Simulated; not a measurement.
# The ZnSe/CdSe superlattice along [001]: levels across the interface, part 4 of 4

Wanted: how the levels line up in the ZnSe/CdSe superlattice along [001]. Spin–orbit coupling is left out of the bands throughout.

DFT, LDA, plane-wave PAW, default files, scalar-relativistic.

So far, gap on the k-mesh (eV): step 3 (layer-resolved bands, DOS and potential) 0.519.

**5. An end member: CdSe**

System of this step: CdSe. It takes space group I-4m2 (No. 119, tetragonal). The conventional cell has a = 4.258 Å, b = 4.258 Å, c = 5.985 Å, α = 90.00°, β = 90.00°, γ = 90.00°. Nearest to Cd lie 4 Se at 2.60 Å. Se has 4 Cd at 2.60 Å nearest. Farther neighbours and most contacts between anions are not listed.

The pure end member fixes one end of the scale.

input.yaml

```yaml
crystal:
  lattice:
    - [4.2584139752, 0.0, 0.0]
    - [0.0, 4.2584139752, 0.0]
    - [0.0, 0.0, 5.985054144]
  atoms:
    - { symbol: Cd, position: [0.0, 0.0, 0.0] }
    - { symbol: Se, position: [0.5, 0.0, 0.25] }
    - { symbol: Cd, position: [0.5, 0.5, 0.5] }
    - { symbol: Se, position: [0.0, 0.5, 0.75] }
kpoints:
  mp_grid: { grid: [8, 8, 6] }
scf:
  occupations: { method: fermi_dirac, width: 0.02 }
  n_extra_bands: 8
hamiltonian:
  xc: lda
  pseudopotentials: { kind: paw }
output:
  forces: true
  stress: true
  write_potential: true
  volumetric_format: []
  dos:
    projected: true
    de: 0.05
    e_range: [-30, 12]
    nscf_kmesh: { grid: [10, 10, 8] }
```

Launch:

```console
$ dft run input.yaml --threads 3 --pin off --max-ram 8192MiB --backend cpu --events-out ev --progress --plain --runs-dir out
```

Numbers of over 12 decimals in the logs are rounded to 6 here.

Output:

```text
[...]
Crystal: 4 atoms, lattice volume = 108.534 Å³
Basis set: ecut = 420 eV, 2125 PW (Γ)
Bands: 44, of which v1, the nominal top of the filled ones, is band 36 counted from 1 (35 counted from 0)
Symmetry: 16 space group operations
[...]
k-points: 60 of 384 (time reversal used)
[...]
SCF iter   1: F=—  HF=-27004.487929 eV  |F-HF|=—  |Δ(HF+E_count)|=         —  Δρ=7.15e-3  dr2=4.21e-2  ethr=1.77e-3  ⟨swp⟩=6.4  Hψ=9727  notcnv=0  defer=2
[...]
SCF iter   7: F=-27004.474748 eV  HF=-27004.474748 eV  |F-HF|=1.84e-8  |Δ(HF+E_count)|=   3.23e-7  Δρ=4.04e-6  dr2=2.18e-8  ethr=1.39e-10  ⟨swp⟩=12.4  Hψ=17972  notcnv=0
SCF 1 converged in 7 iterations: F = -27004.474748 eV  dr2 = 2.18e-8
  Residual-converged pass: ⟨swp⟩=1.0  Hψ=2882  notcnv=0  max |occ|·‖R‖ = 7.1e-9 eV (tolerance 1.0e-8 eV)  dr2=2.18e-8  dr2_onsite=6.52e-10  max |Δocc| = 1.1e-14
[...]
SCF converged after 7 iterations
Free energy (F): -27004.474748 eV
[...]
Internal energy: -27004.474748 eV  (E = F + TS)
E sigma→0 (E₀):  -27004.474748 eV
Entropy (-TS):   -0.000000 eV (-0.000 meV/atom)
Fermi energy:    7.900934 eV
[...]
--- Stress (GPa, compression-positive) ---
       -0.103031       0.000000      -0.000000
        0.000000      -0.103031      -0.000000
       -0.000000       0.000000       0.005413
  P = ⅓ Tr σ = -0.0669 GPa (-0.669 kbar)
--- Band table (eV; the first three rows and the last of 60) ---
  k-point 0: bands = [... 32 lower, 5.6621, 7.6800, 7.6800, 7.7001, 8.0892, 10.5548, 11.2918, 13.4968, ... 4 higher]
  k-point 1: bands = [... 32 lower, 5.7735, 6.8328, 7.5036, 7.5036, 9.0143, 10.6616, 11.3481, 13.1102, ... 4 higher]
  k-point 2: bands = [... 32 lower, 6.0881, 6.0881, 7.0687, 7.0687, 10.0811, 10.9398, 11.4381, 12.3695, ... 4 higher]
  k-point 59: bands = [... 32 lower, 5.2672, 5.2672, 5.2866, 5.2866, 12.7617, 12.7617, 12.7671, 12.7671, ... 4 higher]
```

Elapsed: 22 s, on 3 threads of Intel Xeon at 2.80GHz (Skylake/Cascade Lake), shared host; peak memory 0.57 GiB.

Numbers from this step:

- free energy: -27004.4747 eV
- Fermi energy: 7.901 eV
- pressure: -0.06688 GPa
- gap on the k-mesh: 0.3890 eV
- share of occupied states in no projected shell: 0.0111 of the occupied states in the window

The DOS has structure finer than the step of the table below, so its rows give means over 0.5 eV, whole bins alone (the curve runs from -14.4 to 6.43 eV). Peaks (eV: height): total -12.37: 14.5, -7.97: 40.4, -7.67: 54.7, -4.27: 10.4; Cd 4d -7.97: 37.9, -7.67: 54.2; Se 4p -7.97: 2.32, -4.27: 6.34, -1.67: 3.90; Se 4s -12.37: 12.9; Cd 5s -12.47: 0.931, -4.27: 3.59, 3.53: 1.10.

* holds the states left over by the projection beside any projected weight of its own. Table of DOS by E, zero at the valence-band maximum; means over each step; values in states/eV/cell:

```
E (eV)    total    Cd 4d    Se 4p    Se 4s    Cd 5s   Cd 5p*
 -13.5        0        0        0        0        0        0
 -13.0    0.392  0.00661   6.0e-4    0.297   0.0861   1.0e-4
 -12.5     7.61    0.516  0.00932     6.53    0.521  0.00503
 -12.0        0        0        0        0        0        0
 -11.5        0        0        0        0        0        0
 -11.0        0        0        0        0        0        0
 -10.5        0        0        0        0        0        0
 -10.0        0        0        0        0        0        0
  -9.5        0        0        0        0        0        0
  -9.0        0        0        0        0        0        0
  -8.5        0        0        0        0        0        0
  -8.0     20.1     19.1    0.977   0.0131   0.0545   0.0182
  -7.5     18.0     17.4    0.167    0.232    0.102   0.0179
  -7.0     1.89     1.71   0.0130    0.143   0.0158  0.00520
  -6.5        0        0        0        0        0        0
  -6.0        0        0        0        0        0        0
  -5.5        0        0        0        0        0        0
  -5.0  0.00238        0  0.00170   3.5e-5   6.0e-4   3.3e-5
  -4.5     2.43   0.0503     1.55   0.0383    0.762   0.0260
  -4.0     3.16    0.129     1.92    0.101    0.967   0.0396
  -3.5     1.05   0.0714    0.622   0.0729    0.259   0.0200
  -3.0    0.685   0.0483    0.432   0.0517    0.136   0.0168
  -2.5     2.80    0.131     2.39   0.0404    0.117    0.124
  -2.0     3.84    0.171     3.35   0.0345    0.106    0.173
  -1.5     4.17    0.203     3.69   0.0237   0.0709    0.186
  -1.0     3.88    0.215     3.46   0.0119   0.0346    0.155
  -0.5     1.75    0.111     1.58  0.00312  0.00857   0.0555
   0.0    0.243   0.0170    0.220   1.5e-4   3.9e-4  0.00492
   0.5  0.00169        0   1.9e-4   3.9e-4  0.00108   1.7e-5
   1.0   0.0241   2.9e-4  0.00647  0.00418   0.0128   4.1e-4
   1.5   0.0973  0.00113   0.0304   0.0140   0.0489  0.00288
   2.0    0.262  0.00182   0.0770   0.0320    0.135   0.0167
   2.5    0.953  0.00306    0.243   0.0800    0.491    0.135
   3.0     1.57  0.00445    0.358   0.0864    0.677    0.449
   3.5     3.03  0.00795    0.571   0.0854     1.01     1.35
   4.0     2.42  0.00723    0.529   0.0347    0.792     1.06
   4.5     1.55  0.00430    0.310  0.00827    0.393    0.831
   5.0     2.48  0.00537    0.325  0.00657    0.362     1.78
   5.5     2.93  0.00583    0.209  0.00551    0.184     2.52
   6.0     1.66  0.00236   0.0556  0.00139   0.0264     1.57
```

Maxima picked by a test of local sharpness, so broad peaks and shoulders can be missing; peaks within 0.45 eV of a curve's cut are left out. Valence peaks, by row:

```
photon energy (eV)  binding energy (eV)  height (% of the maximum within 13 eV)  main shell  its share (%)
              21.2                7.798                                   61.73       Cd 4d          81.66
              21.2                4.198                                   46.96       Se 4p          97.04
              21.2                1.498                                     100       Se 4p          98.52
               100                12.45                                   13.04       Se 4s          81.78
               100                7.748                                     100       Cd 4d          98.74
               100                4.198                                   6.189       Cd 4d          39.92
              1487                12.45                                   10.14       Se 4s          76.95
              1487                7.748                                     100       Cd 4d          98.42
              1487                4.198                                   8.005       Se 4p           50.1
              1487                1.498                                   11.17       Se 4p          77.62
              2984                12.45                                   19.54       Se 4s          86.56
              2984                7.748                                     100       Cd 4d          97.28
              2984                4.198                                   11.65       Se 4p          49.13
              2984                1.548                                   15.27       Se 4p          80.96
              5950                 12.5                                   48.13       Se 4s          92.54
              5950                7.748                                     100       Cd 4d          94.37
              5950                4.198                                   20.76       Se 4p          40.91
              5950                1.598                                   22.48       Se 4p          81.38
```

From the valence-band maximum. The planar mean, electrostatic potential by z:

```
z (Å)  planar mean, electrostatic potential (eV)
 0.00                                      -1.63
 0.27                                      -1.31
 0.40                                      -1.04
 0.67                                     -0.880
 0.80                                     -0.886
 1.06                                     -0.476
 1.20                                     -0.322
 1.46                                     -0.183
 1.60                                     -0.198
 1.86                                     -0.387
 2.00                                     -0.590
 2.26                                     -0.901
 2.39                                     -0.856
 2.66                                      -1.17
 2.79                                      -1.44
 3.06                                      -1.61
 3.19                                      -1.44
 3.46                                     -0.929
 3.59                                     -0.856
 3.86                                     -0.821
 3.99                                     -0.590
 4.26                                     -0.270
 4.39                                     -0.198
 4.66                                     -0.228
 4.79                                     -0.322
 5.05                                     -0.714
 5.19                                     -0.886
 5.45                                     -0.866
 5.59                                      -1.04
 5.85                                      -1.54
```

The spectra weight each projected shell by its atomic cross section (Dirac–Hartree–Slater) and angular factor, for linear light with the analyser at 0° from the polarisation. Broadening, on top of any smearing of the DOS itself: a Gaussian of 0.45 eV and a Lorentzian of 0.2 eV plus 0.08 times the binding energy (full widths), Fermi edge at 300 K. Curves are cut 10 eV under the photon energy, above any shell that the free atom's threshold puts out of reach, or at the lower edge of the window: 11.2 eV at 21.2 eV, 14.4 eV at 100 eV, 14.4 eV at 1486.7 eV, 14.4 eV at 2984.3 eV and 14.4 eV at 5950 eV. Dipole terms alone, which is rough above 3 keV; no background, satellites or final-state effects.

Share of each shell in the spectrum's area (%), by photon energy:

```
shell  21.2 eV  100 eV  1486.7 eV  2984.3 eV  5950 eV
Cd 5s      0.0     1.5        1.2        2.4      5.1
Cd 4d     22.2    81.2       78.3       67.0     48.1
Se 4s      0.0    11.5        8.2       15.3     29.9
Se 4p     77.6     5.7       12.3       15.2     16.7
```

**6. What came out**

```yaml
valence_top_of_cdse_above_that_of_znse: -0.23 eV (mean potential over one period in the middle of each side, tied to the strained bulks)
gaps_of_the_strained_bulks: ZnSe 0.64 eV, CdSe 0.39 eV
```

**Reading.** The valence top of CdSe above that of ZnSe comes to -0.23 eV. Step by step: the mean potential in the middle of the ZnSe side and of the CdSe side, each less its bulk's mean potential counted from that bulk's valence top, puts the two valence tops at +0.15 and -0.08 eV on the superlattice's scale. A full set of core levels wasn't obtained in this session. At 21.2 eV the valence spectrum has its highest listed peaks within 10.8 eV at 1.6 eV (Se 4p), 4.4 eV (Se 4p), 6.6 eV (Zn 3d) and 7.8 eV (Cd 4d). At 1486.7 eV the valence spectrum has its highest listed peaks within 13 eV at 6.6 eV (Zn 3d) and 7.8 eV (Cd 4d). The shell named is the one with most of the intensity, cross sections included, not always the one with most states there. In the main run, from 1486.7 eV towards hard X-rays the Se 4s share grows by 34 points, as its cross section falls more slowly with photon energy than those of the shells it gains on. Semilocal functionals put filled localised shells such as Zn 3d too near the top of the filled states. Spin–orbit coupling is left out, which matters for the heavy atoms here. The offset carries the semilocal error of both valence tops and lacks spin–orbit coupling, and each side is only a few planes thick. Semilocal gaps are too small as a rule.

[Logs are printed without paths, hosts, clocks, repeated set-up lines and the standing remarks that a program may print on its own settings, such as how far it seeks lower states.]

[Hosts, paths, dates, database ids (printed as entryN), source tags and the programs' standing remarks are cut or masked in the printed files.]

[Maps of the electrostatic potential energy from the program leave out the sawtooth potential of an applied field or a dipole correction, so their vacuum need not be flat; work functions include it.]
